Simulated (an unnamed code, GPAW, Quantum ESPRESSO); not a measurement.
# The (100) face of LiPb (slab Li4Pb3): surface electronic structure, part 7 of 9

How far below the vacuum do the levels of the (100) face of LiPb (slab Li4Pb3) lie, and where along the normal do they sit?

unnamed code, Quantum ESPRESSO 7.5 and GPAW 26.7.0; DFT, PBEsol, plane-wave PAW, default files, scalar-relativistic (the session's first sound run).

So far, work function, upper face (eV): step 2 (relaxing the atoms, PBEsol) 2.9; step 3 (layer-resolved bands, DOS and potential, PBEsol) 2.84; step 4 (with spin–orbit coupling, PBEsol spin-orbit) 2.73; step 5 (with LDA) 2.93; step 7 (Quantum ESPRESSO: planar potential) 2.84.

### 10. The same cell in GPAW

This step: DFT, PBEsol, PAW datasets of GPAW, plane waves, scalar-relativistic (GPAW 26.7.0).

GPAW, with its own PAW datasets and plane waves, is a further check on the main run's cell.

File run.py:

```python
import json
import numpy as np
from ase import Atoms
from ase.parallel import paropen
from gpaw import GPAW, PW, FermiDirac, Mixer, MixerDif, setup_paths

setup_paths.insert(0, '.')
atoms = Atoms(['Li', 'Pb', 'Li', 'Pb', 'Li', 'Pb', 'Li'],
              cell=[[3.541843, 0.0, 0.0], [0.0, 3.541843, 0.0], [0.0, 0.0, 23.625528]],
              scaled_positions=[[0.5, 0.5, 0.711298], [1.0, 1.0, 0.647563], [0.5, 0.5, 0.574958], [1.0, 1.0, 0.5], [0.5, 0.5, 0.425042], [1.0, 1.0, 0.352437], [0.5, 0.5, 0.288702]],
              pbc=(True, True, True))
params = dict(mode=PW(500),
              xc='PBEsol',
              kpts={'size': (10, 10, 1), 'gamma': True},
              occupations=FermiDirac(0.05),
              nbands=-10,
              maxiter=200,
              txt='gs.txt',
              mixer=Mixer(0.05, 8, 80))
atoms.calc = calc = GPAW(**params)
atoms.get_potential_energy()
ef = calc.get_fermi_level()
nk, ns = len(calc.get_ibz_k_points()), calc.get_number_of_spins()
out = dict(free=atoms.get_potential_energy(force_consistent=True), ef=ef, nel=calc.get_number_of_electrons(), cell=atoms.cell[:], frac=atoms.get_scaled_positions(wrap=False),
           eig=[[calc.get_eigenvalues(k, s) for k in range(nk)] for s in range(ns)], forces=atoms.get_forces(apply_constraint=False))
out['v'] = calc.get_electrostatic_potential().mean(axis=(0, 1))
out['site_potential'] = calc.get_atomic_electrostatic_potentials()
dos = calc.dos(shift_fermi_level=False)
e = ef + np.arange(-30, 12, 0.05)
out['e'], out['dos'] = e - ef, dos.raw_dos(e, width=0.15)
kpts = [[0.5, 0.5, 0.0], [0.475, 0.475, 0.0], [0.45, 0.45, 0.0], [0.425, 0.425, 0.0], ..., [0.5, 0.464286, 0.0]]  # list cut here
bands = calc.fixed_density(kpts=kpts, symmetry='off', txt='bands.txt', convergence={'bands': -2})
out['band_e'] = [[bands.get_eigenvalues(k, s) for k in range(len(kpts))] for s in range(ns)]
bands.write('bands.gpw', mode='all')
with paropen('out.json', 'w') as f:
    json.dump(out, f, default=lambda a: a.tolist())
```

Launch:

```sh
> gpaw-setup -f PBEsol Li > setup.log
> gpaw-setup -f PBEsol Pb > setup.log
> OMP_NUM_THREADS=1 mpirun -n 4 gpaw python run.py > run.log
```

What it wrote:

```text
__  _  _
 | _ |_)|_||  |
 |__||  | ||/\| - 26.7.0

units:  Angstrom and eV
cores:  4
OpenMP: True

Versions:

Paths:

Git-hashes:

OMP_NUM_THREADS: 1

Environment variables:
  GPAW_CPUPY:          False
  GPAW_DEBUG:          False
  GPAW_MPI_BACKEND:    cgpaw
  GPAW_MPI_OPTIONS:    None
  GPAW_NO_C_EXTENSION: False
  GPAW_NO_GPU_MPI:     False
  GPAW_TRACE:          False
  GPAW_USE_GPUS:       False

Input parameters:
  mode=PW(ecut=500.0),
  kpts=MonkhorstPack(size=(10, 10, 1), gamma=True),
  maxiter=200,
  mixer=Pulay(name='pulay', nmaxold=8, beta=0.05, weight=80, sigma=0.015, g_ss=None),
  nbands=-10,
  occupations=Occupations(name='fermi-dirac', width=0.05, fixmagmom=False),
  xc=XC(name='PBEsol')

Diagonalizing LCAO Hamiltonian
Converting LCAO to pw mode
   .--------.
  /|        |
 * |        |
 | |        |
 | |        |
 | |        |
 | |        |
 | |        |
 | |        |
 | |   Li   |
 | |        |
 | |        |
 Pb|        |
 | |   Li   |
 | |        |
 | |        |
 Pb|        |
 | |        |
 | |   Li   |
 | |        |
 | |        |
 Pb|        |
 | |   Li   |
 | |        |
 | |        |
 | |        |
 | |        |
 | |        |
 | |        |
 | .--------.
 |/        /
 *--------*

Atoms  # Å, Bohr magnetons
|   | symbol |        x |        y |         z |    initial magnetic moments |
|---|--------|----------|----------|-----------|-----------------------------|
| 0 |     Li | 1.770922 | 1.770922 | 16.804791 | ( 0.0000,  0.0000,  0.0000) |
| 1 |     Pb | 3.541843 | 3.541843 | 15.299018 | ( 0.0000,  0.0000,  0.0000) |
| 2 |     Li | 1.770922 | 1.770922 | 13.583686 | ( 0.0000,  0.0000,  0.0000) |
| 3 |     Pb | 3.541843 | 3.541843 | 11.812764 | ( 0.0000,  0.0000,  0.0000) |
| 4 |     Li | 1.770922 | 1.770922 | 10.041842 | ( 0.0000,  0.0000,  0.0000) |
| 5 |     Pb | 3.541843 | 3.541843 |  8.326510 | ( 0.0000,  0.0000,  0.0000) |
| 6 |     Li | 1.770922 | 1.770922 |  6.820737 | ( 0.0000,  0.0000,  0.0000) |

Unit cell  # Å
| periodic |        x |        y |         z |   lengths |    angles |
|----------|----------|----------|-----------|-----------|-----------|
|      yes | 3.541843 | 0.000000 |  0.000000 |  3.541843 | 90.000000 |
|      yes | 0.000000 | 3.541843 |  0.000000 |  3.541843 | 90.000000 |
|      yes | 0.000000 | 0.000000 | 23.625528 | 23.625528 | 90.000000 |

Number of symmetries: 16
Symmetry operations  # r_c * U_cc + t_c -> r_c
|    | kind |            matrix            |
|----|------|------------------------------|
|  0 |  E   |  1, 0, 0,  0, 1, 0,  0, 0, 1 |
|  1 |  σ   |  1, 0, 0,  0, 1, 0,  0, 0,-1 |
|  2 |  σ   |  1, 0, 0,  0,-1, 0,  0, 0, 1 |
|  3 |  C2  |  1, 0, 0,  0,-1, 0,  0, 0,-1 |
|  4 |  σ   |  0, 1, 0,  1, 0, 0,  0, 0, 1 |
|  5 |  C2  |  0, 1, 0,  1, 0, 0,  0, 0,-1 |
|  6 |  C4  |  0, 1, 0, -1, 0, 0,  0, 0, 1 |
|  7 |  S4  |  0, 1, 0, -1, 0, 0,  0, 0,-1 |
|  8 |  C4  |  0,-1, 0,  1, 0, 0,  0, 0, 1 |
|  9 |  S4  |  0,-1, 0,  1, 0, 0,  0, 0,-1 |
| 10 |  σ   |  0,-1, 0, -1, 0, 0,  0, 0, 1 |
| 11 |  C2  |  0,-1, 0, -1, 0, 0,  0, 0,-1 |
| 12 |  σ   | -1, 0, 0,  0, 1, 0,  0, 0, 1 |
| 13 |  C2  | -1, 0, 0,  0, 1, 0,  0, 0,-1 |
| 14 |  C2  | -1, 0, 0,  0,-1, 0,  0, 0, 1 |
| 15 |  i   | -1, 0, 0,  0,-1, 0,  0, 0,-1 |

BZ-sampling:
  Number of BZ points: 100
  Number of IBZ points: 21

  Monkhorst-Pack size: [10, 10, 1]
  Monkhorst-Pack shift: [0.05, 0.05, 0.0]

K-points  # in reciprocal-cell coordinates
|     |                                coordinates |     weight |
|-----|--------------------------------------------|------------|
|   0 | (  0.00000000,   0.00000000,   0.00000000) | 0.01000000 |
|   1 | (  0.10000000,   0.00000000,   0.00000000) | 0.04000000 |
|   2 | (  0.10000000,   0.10000000,   0.00000000) | 0.04000000 |
|   3 | (  0.20000000,   0.00000000,   0.00000000) | 0.04000000 |
|   4 | (  0.20000000,   0.10000000,   0.00000000) | 0.08000000 |
|   5 | (  0.20000000,   0.20000000,   0.00000000) | 0.04000000 |
|   6 | (  0.30000000,   0.00000000,   0.00000000) | 0.04000000 |
|   7 | (  0.30000000,   0.10000000,   0.00000000) | 0.08000000 |
|   8 | (  0.30000000,   0.20000000,   0.00000000) | 0.08000000 |
|   9 | (  0.30000000,   0.30000000,   0.00000000) | 0.04000000 |
| ... |                                            |            |
|  20 | (  0.50000000,   0.50000000,   0.00000000) | 0.01000000 |

Plane wave coefficients: 7591
Cutoff: 500.0 eV

Spin-components: 1 (collinear spins)
Bands:           33
Projectors:      38
Spin-degeneracy: 2
Datatype:        complex128

  Storage: CPU
  Wave functions: 84_169_008 bytes (21_042_252 per core)
  Projectors: 68_865_552 bytes (17_216_388 per core)

Parallelization:
  kpt:    4
  domain: 1
  band:   1

Density:
  Valence electrons: 46.0
  Components: 1
  Grid points: [ 20  20 125]
  Charge: 0.0  # |e|

Potential:
  Grid points: [ 20  20 125]

species:
  Li:
    name:    Lithium
    Z:       3.0
    valence: 1
    core:    2
    charge:  0.0  # [|e|]
    compensation charges:
      type: gauss
      rc: 0.33  # [Å]
      lmax: 2
    cutoffs:
      filter: 1.91  # [Å]
      core: 2.55  # [Å]
    projectors
    | kind |    occ | energy [eV] | rcut [Å] |
    |------|--------|-------------|----------|
    |   2s |  1.000 |      -2.822 |    1.058 |
    |   2p |  0.000 |      -1.056 |    1.058 |
    |    s |        |      24.389 |    1.058 |
    |    p |        |      26.155 |    1.058 |
    |    d |        |       0.000 |    1.058 |

    Using partial waves for Li as LCAO basis

  Pb:
    name:    Lead
    Z:       82.0
    valence: 14
    core:    68
    charge:  0.0  # [|e|]
    compensation charges:
      type: gauss
      rc: 0.38  # [Å]
      lmax: 2
    cutoffs:
      filter: 2.36  # [Å]
      core: 2.43  # [Å]
    projectors
    | kind |    occ | energy [eV] | rcut [Å] |
    |------|--------|-------------|----------|
    |   6s |  2.000 |     -12.024 |    1.259 |
    |   6p |  2.000 |      -3.525 |    1.275 |
    |   5d | 10.000 |     -21.194 |    1.217 |
    |    s |        |      15.187 |    1.259 |
    |    p |        |      23.686 |    1.275 |
    |    d |        |       6.017 |    1.217 |

    Using partial waves for Pb as LCAO basis

Reference energy: -1702173.126274  # eV

eigensolver:
  PPCG
  Converge bands: occupied
  niter=2

density mixing:
  Pulay-Mixer
  Linear mixing parameters: 0.05
  Old densities: 8
  Fourier metric: weight=80, sigma=0.015

occupation numbers:
  Fermi-Dirac:
    width: 0.0500  # eV

poisson solver:
  ecut: 4000.0  # eV

xc functional:
  name: PBEsol with 2 nearest neighbor stencil

convergence criteria:
- Maximum [total energy] change in last 3 cyles: 0.0005 eV / valence electron
- Maximum integral of absolute [dens]ity change: 0.0001 electrons / valence electron
- Maximum integral of absolute [eigenst]ate change: 4e-08 eV^2 / valence electron
maximum number of iterations: 200

SCF iterations
|iter     |      energy | eigst |  dens |
|---------|-------------|-------|-------|
|iter:   1|  -22.667521 | +0.27 |       |
|iter:   2|  -22.484320 | -1.64 | -1.29 |
|iter:   3|  -22.256626 | -2.33 | -1.34 |
|iter:   4|  -21.998272 | -1.84 | -1.42 |
|iter:   5|  -21.980116 | -2.79 | -1.78 |
|iter:   6|  -21.972880 | -2.97 | -1.90 |
|iter:   7|  -21.978131c| -3.24 | -2.06 |
|iter:   8|  -21.975883c| -3.67 | -2.24 |
|iter:   9|  -21.976364c| -4.35 | -2.87 |
|iter:  10|  -21.976037c| -4.65 | -2.90 |
|iter:  11|  -21.976080c| -5.25 | -3.41 |
|iter:  12|  -21.976096c| -5.85 | -3.48 |
|iter:  13|  -21.976097c| -5.55 | -3.62 |
|iter:  14|  -21.976094c| -6.66 | -4.13c|
|iter:  15|  -21.976095c| -7.01 | -4.19c|
|iter:  16|  -21.976097c| -7.18 | -4.37c|
|iter:  17|  -21.976096c| -7.80c| -4.72c|

Converged in 17 steps
Energy contributions relative to reference atoms: (reference = -1702173.126274)

Energy contributions:
  Kinetic:          24.935467
  Coulomb:         -23.430933
  Zero:              0.078715
  External:          0.000000
  Xc:              -23.548967
  Entropy:          -0.020757
  Spinorbit:         0.000000
  ----------------------------
  Free energy:     -21.986475
  Extrapolated:    -21.976096

dipole moment: (-44.903645, -44.903645, 0.000123)  # |e|*Ang

Fermi level: 1.170
Eigenvalues  # (at kpt = [0.000, 0.000, 0.000])
| band index |      eig [eV] | occ [0-2] |
|------------|---------------|-----------|
|          0 |       -15.628 |     2.000 |
|        ... |               |           |
|         13 |       -15.324 |     2.000 |
|         14 |       -15.324 |     2.000 |
|         15 |        -9.123 |     2.000 |
|         16 |        -8.628 |     2.000 |
|         17 |        -7.993 |     2.000 |
|         18 |        -2.275 |     2.000 |
|         19 |        -0.922 |     2.000 |
|         20 |         0.732 |     2.000 |
|         21 |         2.156 |     0.000 |
|         22 |         3.061 |     0.000 |
|         23 |         3.548 |     0.000 |
|         24 |         3.548 |     0.000 |
|         25 |         3.952 |     0.000 |
|         26 |         4.086 |     0.000 |
|         27 |         4.086 |     0.000 |
|         28 |         4.991 |     0.000 |
|        ... |               |           |
|         32 |         8.695 |     0.000 |

No gap
No difference between direct/indirect transitions

Forces  # eV/Ang
|        x |        y |        z |
|----------|----------|----------|
|  0.00000 |  0.00000 | -0.00104 |  # Li   0
|  0.00000 |  0.00000 | -0.03266 |  # Pb   1
| -0.00000 | -0.00000 | -0.01824 |  # Li   2
|  0.00000 |  0.00000 |  0.00000 |  # Pb   3
| -0.00000 | -0.00000 |  0.01824 |  # Li   4
|  0.00000 |  0.00000 |  0.03266 |  # Pb   5
| -0.00000 |  0.00000 |  0.00104 |  # Li   6

```

Numbers from this step:

- free energy: -21.99 eV
- Fermi energy: 1.170 eV
- work function, upper face: 2.834 eV
- work function, lower face: 2.834 eV
- DOS at the Fermi level: 2.503 states/eV/cell

A(k,E), total over k along the path and E. Zero: Fermi level.

Ten even steps from '_' (0.01 eV⁻¹) to '@' (4.66 eV⁻¹), each cell a mean:
```
@@@@##::..::..::--==**%%%%%%**==--------::..::==####**%%@@@@
##==..::....::::--**%%%%**##++--::::::==++++++**++--::::==##
--::..__::....--**####==--====::::::....::--------::....----
__..::____::::==**%%++::::::++==..__..::........--::::::..__
____..::__..++**##==....::..::--....::__________::--::..____
::..__::::==++%%**::..______..====::____________..++--....::
::::::::++**##++::::::::::::::====..______....::::::------::
..::++**++%%##::____............--::..::::::::..__..====--..
++++==**%%**--::..______________--==--..__________::======++
----++####--....::::..........::--==::______....::::::++==--
******==::::::..__....::::::....__::==--::::::::::::::--****
++++::..____..::..______________..--++==::::::----------==++
....____________..::::......::::::..::==--------------......
____________________....::....________::======----..________
________________________________________..::....____________
____________________________________________________________
____________________________________________________________
..________________________________________________________..
::::..________________________________________________::::::
----::::__________________________________________..::::----
------::::____________________________________..::::::------
__..::--::::__________________________..::::::::::::--::..__
```
Columns: k along the path (Å⁻¹) from 0 to 3.03; rows upwards: E (eV) from -7.7 to 2.86.

Peaks of A(k,E) at the labelled points: for each region the eleven nearest the zero at most, each over 6 % of that point's highest, and the highest may be left out; weight and spread sum the levels within three half widths or 0.3 eV, so near peaks share levels. Peaks of the spectral function, the first 40 of 66 rows:

| point | weight on | E (eV) | A (1/eV) | weight near the peak | rms spread of levels (eV) |
| --- | --- | --- | --- | --- | --- |
| M | total | -7.06 | 1.854 | 2 | 0.268 |
| M | total | -6.54 | 1.951 | 2 | 0.268 |
| M | total | -5.9 | 1.812 | 1 | 0 |
| M | total | -2.62 | 3.689 | 4 | 0.263 |
| M | total | -2.12 | 3.769 | 4 | 0.263 |
| M | total | -1.18 | 3.463 | 2 | 0 |
| M | total | 0.04 | 1.797 | 1 | 0 |
| M | total | 1.9 | 2.512 | 4 | 0.234 |
| M | total | 2.38 | 5.152 | 6 | 0.298 |
| M | total | 2.66 | 4.691 | 5 | 0.185 |
| M | top | -7.04 | 0.414 | 0.637 | 0.247 |
| M | top | -6.54 | 0.788 | 0.637 | 0.247 |
| M | top | -5.9 | 0.508 | 0.268 | 0 |
| M | top | -2.62 | 0.889 | 1.277 | 0.249 |
| M | top | -2.1 | 1.473 | 1.277 | 0.249 |
| M | top | -1.18 | 0.852 | 0.478 | 0 |
| M | top | 0.04 | 0.355 | 0.187 | 0 |
| M | top | 1.9 | 0.811 | 1.205 | 0.231 |
| M | top | 2.34 | 1.513 | 1.7 | 0.305 |
| M | middle | -7.06 | 0.985 | 0.667 | 0.169 |
| M | middle | -5.9 | 0.768 | 0.451 | 0 |
| M | middle | -2.62 | 1.794 | 1.304 | 0.202 |
| M | middle | -1.18 | 1.728 | 1.031 | 0 |
| M | middle | 0.04 | 1.026 | 0.592 | 0 |
| M | middle | 2.52 | 2.164 | 2.117 | 0.175 |
| M | middle | 2.66 | 2.171 | 2.117 | 0.175 |
| Γ | total | -3.44 | 1.65 | 1 | 0 |
| Γ | total | -2.1 | 1.676 | 1 | 0 |
| Γ | total | -0.44 | 1.707 | 1 | 0 |
| Γ | total | 0.98 | 1.843 | 1 | 0 |
| Γ | total | 1.92 | 2.41 | 3 | 0.23 |
| Γ | total | 2.4 | 4.248 | 6 | 0.368 |
| Γ | top | -3.44 | 0.339 | 0.2 | 0 |
| Γ | top | -2.1 | 0.618 | 0.374 | 0 |
| Γ | top | -0.44 | 0.585 | 0.344 | 0 |
| Γ | top | 0.98 | 0.728 | 0.411 | 0 |
| Γ | top | 1.9 | 0.76 | 0.776 | 0.242 |
| Γ | top | 2.4 | 0.994 | 1.716 | 0.404 |
| Γ | middle | -3.44 | 0.915 | 0.566 | 0 |
| Γ | middle | -2.1 | 0.347 | 0.197 | 0 |

From the Fermi level. Table of planar mean, electrostatic potential by z:

| z (Å) | planar mean, electrostatic potential (eV) |
| --- | --- |
| 0.0 | 2.83 |
| 0.5 | 2.83 |
| 1.0 | 2.83 |
| 1.5 | 2.83 |
| 2.0 | 2.83 |
| 2.5 | 2.83 |
| 3.0 | 2.83 |
| 3.5 | 2.82 |
| 4.0 | 2.79 |
| 4.5 | 2.72 |
| 5.0 | 2.55 |
| 5.5 | 2.15 |
| 6.0 | 1.23 |
| 6.5 | -0.632 |
| 7.0 | -1.76 |
| 7.5 | -3.30 |
| 8.0 | -13.0 |
| 8.5 | -16.1 |
| 9.0 | -4.78 |
| 9.5 | -0.674 |
| 10.0 | -1.26 |
| 10.5 | -0.576 |
| 11.0 | -2.79 |
| 11.5 | -13.1 |
| 12.0 | -15.9 |
| 12.5 | -4.57 |
| 13.0 | -0.602 |
| 13.5 | -1.23 |
| 14.0 | -0.665 |
| 14.5 | -2.94 |
| 15.0 | -13.4 |
| 15.5 | -15.8 |
| 16.0 | -4.87 |
| 16.5 | -1.75 |
| 17.0 | -1.16 |
| 17.5 | 0.868 |
| 18.0 | 1.98 |
| 18.5 | 2.48 |
| 19.0 | 2.69 |
| 19.5 | 2.78 |
| 20.0 | 2.81 |
| 20.5 | 2.83 |
| 21.0 | 2.83 |
| 21.5 | 2.83 |
| 22.0 | 2.83 |
| 22.5 | 2.83 |
| 23.0 | 2.83 |
| 23.5 | 2.83 |

The DOS has structure finer than the step of the table below, so its rows give means over 1 eV, whole bins alone (the curve runs from -18.1 to 3.35 eV). Peaks (eV: height): -16.6: 85.3.

The DOS by E, zero at the Fermi level; means over each step:

E (eV), DOS (states/eV/cell) and a bar:
```
      -17       20.8 ##############################
      -16        9.2 #############
      -15        0.0 
      -14        0.0 
      -13        0.0 
      -12        0.0 
      -11        0.0 
      -10        0.7 #
       -9        2.1 ###
       -8        2.1 ###
       -7        1.0 #
       -6        0.2 
       -5        0.0 
       -4        0.2 
       -3        2.3 ###
       -2        3.3 #####
       -1        2.8 ####
        0        2.5 ####
        1        2.6 ####
        2        3.4 #####
```

Levels are drawn here with a half width of 0.2 eV, so heights of A(k,E) don't compare between steps with other widths.

(Part 7 of 9 ends here.)

[Logs are printed without paths, hosts, clocks, repeated set-up lines and the standing remarks that a program may print on its own settings, such as how far it seeks lower states.]

[Hosts, paths, dates, database ids (printed as entryN), source tags and the programs' standing remarks are cut or masked in the printed files.]

[Maps of the electrostatic potential energy from the unnamed code leave out the sawtooth potential of an applied field or a dipole correction, so their vacuum need not be flat; work functions include it.]
